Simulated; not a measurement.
# Charge state −1 of Lu_Al in Al2O3 (R-3c), part 2 of 2

Wanted: the geometry of Lu_Al at charge −1 in Al2O3 (R-3c), and the states that it brings. We take a cell of 80 host atoms with 1 Al taken out and 1 Lu put in.

Plane-wave PAW DFT, PBEsol; relaxation and single points of a defect supercell at fixed charge in a uniform background.

So far: Starting point; Relaxing the atoms, PBEsol.

## 3. Single point

Level of this step: plane-wave PAW DFT, PBEsol; single point of a charged defect supercell on the structure relaxed with PBEsol; PAW set soft_1.

The relaxed structure is kept and the sampling changed to a 2×2×2 shifted mesh. This run also reports how far each state near the gap is spread, and the spin density at the nuclei.

The sampling is now a 2×2×2 shifted mesh.

The input, qm1_M1.point/input.yaml:

```yaml
crystal:
  checkpoint: "../qm1_M1.relax.run"
  host: checkpoint
total_charge: -1
basis:
  ecutwfc: 420
  xc_grid: 2
hamiltonian:
  xc: pbesol
  pseudopotentials: { kind: paw, paw: { folder: soft_1 }, xc_functional: pbe }
kpoints:
  mp_grid: { grid: [2, 2, 2], shift: [0.5, 0.5, 0.5] }
magnetization:
  spin_polarized: true
  initial_magnetization: 1
  spin_locking: { lock_magnetization: hard }
scf:
  occupations: { method: fermi_dirac, width: 0.01 }
  max_iter: 60
output:
  forces: true
  eigenvalues: true
  charged_corrections:
    epsilon: [3.29, 3.29, 3.26]
    static_epsilon: [9.66, 9.66, 11.75]
    defect_position: [0.426023, 0.426023, 0.426023]
  eigenstates: { localisation: true }
  populations: true
  efg: {}
  band_densities: [{ bands: [v1, v1] }, { bands: [c1, c1] }]
  write_density: true
  write_potential: true
  volumetric_format: npy
checkpoint:
  read: "../qm1_M1.relax.run"
  write: "../qm1_M1.point.run"
  compress: false
  write_wavefunctions: false
  write_every: 100000
```

Launch:

```sh
$ dft run input.yaml --threads 4 --pin off --max-ram 7536MiB --backend cpu --events-out ev --progress --plain --runs-dir out
```

Numbers of over 12 decimals in the logs are rounded to 6 here.

The log of the run:

```text
[...]
crystal.checkpoint: the structure is that of <dir>, a `relax` run, at its step 6: its result, under pbesol at a charge of -1 e; 80 atoms read, 0 with a starting moment; crystal.structure_sha256 for this input is
Lu: projections on atomic orbitals take those of the free atom [Kr 4d10] 4f14 5s2 5p6 5d1 6s2, of charge +0.00 (hamiltonian.pseudopotentials.projection_atoms); the dataset's partial waves leave at most 4.6e-5 of an orbital's norm unspanned inside its sphere
Lu: output.efg is read without spin–orbit coupling, which moves field gradients at and beside such atoms by some per cent and up to a factor of two; PAW files take it under magnetization.noncollinear and magnetization.spin_orbit
[...]
Crystal: 80 atoms, lattice volume = 684.717 Å³
Basis set: ecut = 420 eV, 13355 PW (Γ), exchange–correlation on 144×144×144 points (8 copies of the dense FFT grid, shifted against one another)
Bands: 284, of which v1, the nominal top of the filled ones, is band 204 counted from 1 (203 counted from 0)
Symmetry: 1 space group operations
[...]
k-points: 4 of 8 (time reversal used)
[...]
Starting moments: Σ|m| = 1 μB on 80 of 80 sites; this step starts from the density that it was given
[...]
SCF iter   9: F=-57903.222559 eV  HF=-57903.222559 eV  |F-HF|=1.26e-9  |Δ(HF+E_count)|=   1.54e-9  Δρ=6.33e-7 (↑6.33e-7 ↓5.35e-7)  dr2=6.64e-9  dr2_m=1.12e-10  M=1.000 μB ∫|m|=1.017 μB  ethr=2.46e-11  ⟨swp⟩=15.8  Hψ=17826  notcnv=0
SCF 1 converged in 9 iterations: F = -57903.222559 eV  dr2 = 6.64e-9
[...]
SCF converged after 9 iterations
Stability checked in part: among states of this total moment the steps that led to this state did not find it unstable. No probe was made; neither looks for a lower state of another moment (fixed_total_moment; see scf.lower_state_search)
Magnetization: 1.0000 μB (204.0000 up, 203.0000 down)
Absolute magnetization: 1.0172 μB (∫|ρ↑−ρ↓|, with the PAW one-centre terms)
[...]
Per-site moments (μB) at R_I (Å): [(0.00232583, 0.770785), (0.033172, 0.838901), (0.00232846, 0.767407), [... 77 left out ...]
Free energy (F): -57903.222559 eV
[...]
Internal energy: -57903.222559 eV  (E = F + TS)
E sigma→0 (E₀):  -57903.222559 eV
Fermi energy:    14.685279 (↑ 15.241432, ↓ 11.329659) eV
[...]
--- Forces (eV/Å), atoms counted from 1 ---
  atom   1  Al     0.00037642     0.00007199     0.22349843
  atom   2  Lu     0.00010371     0.00046770     0.26028436
  [... 15 atoms left out ...]
  atom  18  O      0.08906669    -0.18015388    -0.10734157
  [... 1 atom left out ...]
  atom  20  O     -0.18477411    -0.21612453    -0.12336328
  [... 4 atoms left out ...]
  atom  25  O     -0.20075224     0.01420436    -0.10606209
  atom  26  O     -0.09368666     0.26735888    -0.12442713
  [... 6 atoms left out ...]
  atom  33  Al     0.11761791     0.06437927     0.05835958
  [... 13 atoms left out ...]
  atom  47  O      0.11172646     0.16730129    -0.10589950
  [... 1 atom left out ...]
  atom  49  O      0.27971520    -0.05211131    -0.12271272
  [... 13 atoms left out ...]
  atom  63  Al    -0.00200319    -0.13393584     0.05782656
  [... 17 atoms left out ...]
  max |Σ_I F_I| component: 1.11e-5 eV/Å
--- PAW observables at the nuclei: V_zz in 10²¹ V/m², potentials from the cell's mean, atoms counted from 1 ---
  atom   1  Al V_zz =    +0.521835   η = 0.0021   by run symmetry: allowed
            electrostatic potential = -1232.025470 V   contact ρ = 10081.913864 e/Å³   contact ρ_s (e/Å³): all electrons +0.256668, valence +0.262426
  atom   2  Lu V_zz =   +20.168575   η = 0.0011   by run symmetry: allowed
[...]
atom  18  O  V_zz =    -4.505020   η = 0.7094   by run symmetry: allowed
[...]
atom  20  O  V_zz =    -4.992364   η = 0.7178   by run symmetry: allowed
[...]
atom  25  O  V_zz =    -4.505458   η = 0.7099   by run symmetry: allowed
[...]
atom  26  O  V_zz =    -4.992444   η = 0.7172   by run symmetry: allowed
[...]
atom  33  Al V_zz =    +0.625268   η = 0.9235   by run symmetry: allowed
[...]
atom  47  O  V_zz =    -4.505909   η = 0.7093   by run symmetry: allowed
[...]
atom  49  O  V_zz =    -4.991753   η = 0.7176   by run symmetry: allowed
[...]
atom  63  Al V_zz =    +0.624720   η = 0.9246   by run symmetry: allowed
[...]
F Makov-Payne    = n/a  (the rows are of the electrons' constant alone; dft place-levels tells what screens the charge)
[...]
--- Band table (eV; the first three rows and the last of 8) ---
[...]
[... further k-points left out ...]
--- Löwdin populations: 80 sites ---
  site symbol       q [e]    m [muB]
     0     Al      1.7606     0.0073
     1     Lu     24.1627     0.1709
  [... 15 atoms left out ...]
    17      O      6.7473     0.0112
  [... 1 atom left out ...]
    19      O      6.7179     0.0056
  [... 4 atoms left out ...]
    24      O      6.7473     0.0112
    25      O      6.7179     0.0056
  [... 6 atoms left out ...]
    32     Al      1.7626     0.0157
  [... 13 atoms left out ...]
    46      O      6.7473     0.0112
  [... 1 atom left out ...]
    48      O      6.7179     0.0056
  [... 13 atoms left out ...]
    62     Al      1.7626     0.0157
  [... 17 atoms left out ...]
  spilling = 0.007512 (of n_electrons = 407.000000)
--- Band densities, each state counted as filled ---
  window                                       electrons  max residual (eV)  cut levels
  bands: [v1, v1]                    1.000000 + 1.000000             2.7e-4           0
  bands: [c1, c1]                    1.000000 + 1.000000             4.1e-4           0
```

Run time: 2.4 min. Hardware: 4 threads of Arm Neoverse V2, shared host; peak memory 4.2 GiB.

Under PBEsol at a 2×2×2 shifted mesh the largest force component on this structure is 0.38 eV/Å, so it isn't at rest in these settings.

From eigenstates.tsv, first k-point; energies on the run's zero. The participation number counts the atoms that a state is spread over, of 80; bands count from 0.

```
spin  band  energy (eV)  occupation  participation  largest share on  share
down   197        7.784        1.00           19.8               Lu2   0.19
down   198        7.824        1.00            6.0               Lu2   0.39
down   199        7.879        1.00           16.1               Lu2   0.22
down   200        8.264        1.00            4.3               Lu2   0.46
down   201        8.303        1.00            7.4               Lu2   0.33
down   202        8.343        1.00            8.3               Lu2   0.30
down   203       14.307        0.00           78.8               O38   0.02
down   204       15.714        0.00            4.4               Lu2   0.46
down   205       15.723        0.00            4.4               Lu2   0.46
down   206       15.762        0.00           39.4               Lu2   0.11
down   207       15.885        0.00            9.6               Lu2   0.31
  up   198        7.809        1.00            6.2               Lu2   0.39
  up   199        7.866        1.00           16.5               Lu2   0.22
  up   200        8.250        1.00            4.3               Lu2   0.46
  up   201        8.293        1.00            7.2               Lu2   0.33
  up   202        8.333        1.00            8.2               Lu2   0.30
  up   203       14.242        1.00           77.0               Lu2   0.02
  up   204       15.418        0.00            5.9               Lu2   0.39
  up   205       15.644        0.00            4.4               Lu2   0.46
  up   206       15.651        0.00            4.4               Lu2   0.46
  up   207       15.776        0.00           74.1               Lu2   0.04
  up   208       16.771        0.00           67.9              Al12   0.02
```

Valence electrons by atom (Löwdin), nearest atoms first, with the excess over far atoms of the same element, which can also hold differences between inequivalent host sites (the log counts sites from 0):

```
atom  distance from the centre (Å)  electrons  excess
 Lu2                          0.24     24.163       -
 O25                          2.06      6.747  -0.033
 O47                          2.07      6.747  -0.033
 O18                          2.07      6.747  -0.033
 O26                          2.12      6.718  -0.063
 O20                          2.12      6.718  -0.063
 O49                          2.13      6.718  -0.063
 Al1                          2.63      1.761   0.000
```

The atoms' spheres hold 0.41 of the 1 μB, none over 0.04 μB.

Contact couplings A = (2/3) μ0 ge μB gN μN ρs / (2S h), for each element's most abundant magnetic isotope:

```
atom  isotope  distance from the centre (Å)  contact spin density (e/Å³)  A (MHz)
 Lu2    175Lu                          0.24                         6.29    475.8
 O38      17O                          3.38                         1.17   -105.5
 O57      17O                          3.39                         1.17   -105.5
 O65      17O                          3.39                         1.17   -105.5
Al73     27Al                          3.83                        0.594    102.6
Al22     27Al                          5.13                        0.511     88.2
Al12     27Al                          5.12                        0.511     88.2
Al42     27Al                          5.12                        0.511     88.2
Al53     27Al                          2.87                        0.439     75.9
Al33     27Al                          2.86                        0.439     75.9
```

Spin density in the ac plane at fractional y = 0.426, through the centre, with atoms of Lu and O and Al within 0.45 Å of it.

Ten even steps from '_' (-0.23 × 1e-2 e/Å³) to '@' (4.34 × 1e-2 e/Å³), each cell a mean:
```
__________________________________________________________
__________________________________________________________
____________________________....__________________________
________________________..........________________________
____________________________........______________________
__________________________________..______________________
..________________________..==::________________________..
....____________..____..____--++::__________....__________
______________________..::........__________..::..________
______________________..--==--::..____________....________
__________________......--**##++--::....__________________
____________________::--..++@@%%**--..____________________
________________......::--__++%%**==::__________..______..
__________________::****..::..::====::..________....______
__________________..==@@%%..==....::::..__________....____
____________________::==++::....____......__________..____
____________________........__________......______________
__________________________________________________________
..________________________..::..________________________..
....____________..__________....____________....__________
________________....________________________..::..________
__________________..__________________________..__________
__________________________________________________________
__________________________________________________________
```
Columns run along a (10.3 Å), rows up along c (10.3 Å). Atoms in or near the plane, at fractional coordinates: Lu at (0.44, 0.44), O at (0.03, 0.22), O at (0.28, 0.13), Al at (0.43, 0.93), O at (0.03, 0.72), O at (0.25, 0.66), Al at (0.93, 0.43), O at (0.53, 0.21), O at (0.78, 0.13), Al at (0.93, 0.93), O at (0.53, 0.72), O at (0.78, 0.62).

Valence density in the ac plane at fractional y = 0.426, through the centre, with atoms of Lu and O and Al within 0.45 Å of it. It is the smooth field of the valence electrons, not physical close to the nuclei.

Ten steps, logarithmic in the rise over the least value, from '_' (0 e/Å³) to '@' (35 e/Å³), each cell a mean:
```
__________........______________________......____________
__________....::::..____________________..::::....________
____________..::::....__________________..::::::..________
______________........____________________..........______
..__________..________........________________....__......
--..______..::::..____..::----::..________....______..::--
++--::____::--==--..____..--++==::..____..::::::..__..::==
====--..__..--++++--..__..::==++==::____..--====::..__..--
::--::..____::======::______::----::..__..--==++==::____..
__......______..::--::..______......______..--====::..____
________________....::::..__________________..::::::..____
__________________..==**++--..__________________....______
__________..........==%%@@%%++..________......____________
__________..::::....::**@@@@##==..______..::::....________
____________..::::....--**%%##==..______..::::::..________
______________......__..::--==--..________........________
..______________________........______________..____......
--::________......____..::::--::..________....______..::--
++==::____..::--::..____..--++==::..____..::--::..__..::==
====--..__..::====--..__..::==++==::____..--====::..__..--
::--::..____..--++++--..____::----::..__..--==++==::____..
__......______::--==--::______........____..::====::..____
________________..::::..____________________....::::..____
____________________....________________________....______
```
Columns run along a (10.3 Å), rows up along c (10.3 Å). Atoms in or near the plane, at fractional coordinates: Lu at (0.44, 0.44), O at (0.03, 0.22), O at (0.28, 0.13), Al at (0.43, 0.93), O at (0.03, 0.72), O at (0.25, 0.66), Al at (0.93, 0.43), O at (0.53, 0.21), O at (0.78, 0.13), Al at (0.93, 0.93), O at (0.53, 0.72), O at (0.78, 0.62).

Electrostatic potential energy in the ac plane at fractional y = 0.426, through the centre, with atoms of Lu and O and Al within 0.45 Å of it. With pseudopotentials it is smooth inside the atoms' cores, unlike the true potential.

Ten even steps from '_' (-26 eV) to '@' (14 eV), each cell a mean:
```
%%@@@@@@@@@@@@@@%%**++%%%%++**@@@@@@@@@@@@@@@@##++**%%**++
++%%@@@@@@@@%%%%%%##++%%@@@@++##@@@@@@@@@@%%%%%%****@@@@##
++##@@@@@@%%%%##%%%%##++##%%++++%%@@@@@@%%%%##%%%%****%%##
++##%%@@@@%%##****##%%##**++++**%%@@@@@@%%##**##%%%%**++++
##%%@@@@@@@@##**++**%%%%%%######%%@@@@@@%%**++++##%%%%%%##
**%%@@@@@@@@%%##****##%%%%**++##@@@@@@@@@@##**++**%%%%##==
__==%%@@@@%%--::==##%%%%%%==__::##@@@@@@@@##****##%%%%##..
....**%%@@@@==____==%%@@@@%%::__--%%@@@@@@==..::**%%@@@@**
%%**##%%%%@@%%==..::%%@@@@@@%%****%%%%%%@@**..__::%%@@@@@@
@@@@@@%%%%%%@@%%##**%%%%@@@@@@@@@@%%%%%%@@@@**::::##@@@@@@
@@@@@@@@@@@@@@@@%%##++++**%%@@@@@@@@@@@@@@@@@@%%**##%%@@@@
@@@@@@@@@@@@@@@@%%**..____::##%%@@@@@@@@@@@@@@##++++++**%%
%%@@@@@@@@@@@@@@%%**..______..**%%@@@@@@@@@@@@%%++**%%**++
++%%@@@@@@@@%%%%%%%%==________::##@@@@@@@@%%%%%%****@@@@##
++##@@@@@@@@%%##%%%%##==______..**%%@@@@%%%%##%%%%****%%##
++##%%@@@@%%##****##%%%%**--::--**%%@@@@%%##**##%%%%**++++
##%%@@@@@@@@##++++**##%%%%%%######%%@@@@%%##++++##%%%%%%##
++%%@@@@@@@@%%##++++**%%%%****%%%%@@@@@@@@%%**++**##%%##==
__--%%@@@@@@%%****####%%%%==__::##@@@@@@@@##****####%%##..
....++%%@@@@##::__==%%@@@@##::__::##@@@@@@==__::**%%@@@@**
%%**##%%%%@@%%==____++@@@@@@%%====##%%@@@@**..__::%%@@@@@@
@@@@@@%%%%%%@@%%++::==%%@@@@@@@@@@%%%%%%@@@@**--::##@@@@@@
@@@@@@@@@@@@@@@@%%######%%@@@@@@@@@@@@@@@@@@@@%%**##%%@@@@
@@@@@@@@@@@@@@@@%%**++++++##@@@@@@@@@@@@@@@@%%##++++++**%%
```
Columns run along a (10.3 Å; values clipped at the 3rd and 97th percentile), rows up along c (10.3 Å). Atoms in or near the plane, at fractional coordinates: Lu at (0.44, 0.44), O at (0.03, 0.22), O at (0.28, 0.13), Al at (0.43, 0.93), O at (0.03, 0.72), O at (0.25, 0.66), Al at (0.93, 0.43), O at (0.53, 0.21), O at (0.78, 0.13), Al at (0.93, 0.93), O at (0.53, 0.72), O at (0.78, 0.62).

From the caveats of place-levels on the PBEsol run of this state at a 2×2×2 shifted mesh, each cut to its opening words:

- charge −1 (1 μB): it parts from the run at its places by a charge that spreads by about 2.1 Å along one vector (1.4 Å or more is wide), by its potential at epsilon [3.29, 3.29, [...]
- charge −1 (1 μB): a band-filling correction moves a carrier to the host's band edge, which changes its energy by -1.079 eV
- charge −1 (1 μB): its alignment with the host at atomic sites is doubtful: the mean over the far sites moves by -0.0676 eV from their farther parts to their nearer, more than [...]
- charge −1 (1 μB): the host's ions (past the first shell or, of a walk that freed a part, those that it held) aren't shown at rest: they stand up to 0.071 Å off their sites, 0.88 [...]
- charge −1 (1 μB): its displacements don't fall off away from the defect: farther atoms stand 0.015 Å off the host's places
- charge −1 (1 μB): its moments are held at its close (magnetization.spin_locking), by a field of 0.378 eV a Bohr magneton, and its energy and levels are of the state that this [...]

## 4. What came out

```
charge                                                                 : −1
total moment                                                           : 1.00 μB, locked in the input
energy gained in the first finished relaxation of this state as set up : 4.62 eV, from the randomly displaced start
largest displacement from the ideal sites                              : 0.28 Å
neighbours of Lu2                                                      : O 2.03, O 2.03, O 2.03, O 2.24, O 2.24, O 2.24 Å
move of Lu2 off its site                                               : 0.25 Å
states at the filling edge                                             : highest filled above lowest empty
```

**Reading.** At charge −1 the cell relaxes by 4.62 eV from its start (a figure that depends in part on that start) in its first finished relaxation; after the last one (PBEsol) atoms stand up to 0.28 Å from the ideal sites. place-levels (PBEsol) holds charge −1 at 1 μB, and puts (0/−1) at 6.04 eV (with band filling) above the valence top, with a gap of 6.04 eV. The energy fell by 4.620 eV from the randomly displaced start; against the sites as typed, O26 ends farthest off, by 0.28 Å, once the mean shift is taken out. Against a neutral run at the same places, place-levels reads the difference in charge as wide (2.13 Å where it is widest against the cell, wide from 1.36 Å); the carrier so read can be that of either run. Under PBEsol at a 2×2×2 shifted mesh, the highest filled level lies above the lowest empty one, over k-points or spin channels, under a smearing of 0.01 eV. Under PBEsol at a 2×2×2 shifted mesh, the place-levels run that reads this state adds a band-filling term of -1.08 eV, which it does where it finds carriers beyond a band edge of the host. Under PBEsol the spin or a carrier reads as spread out; as far as it is, those hyperfine couplings shrink as the cell grows and aren't those of a centre alone. Keep in mind: PBEsol makes the gap too small and tends to spread out bound carriers; spin–orbit coupling, which can matter with heavy atoms, is left out; force components of up to 0.38 eV/Å remain in a run at the final settings.

[Logs are printed without paths, hosts, clocks, repeated set-up lines and the standing remarks that a program may print on its own settings, such as how far it seeks lower states.]

[Hosts, paths, dates, database ids (printed as entryN), source tags and the programs' standing remarks are cut or masked in the printed files.]

[A defect's name tells the site on which it was built; relaxed atoms can leave that site.]

[For some hosts the program warned that the k-mesh of the response run may be too coarse for force constants and the static dielectric constant; such warnings are not shown here.]
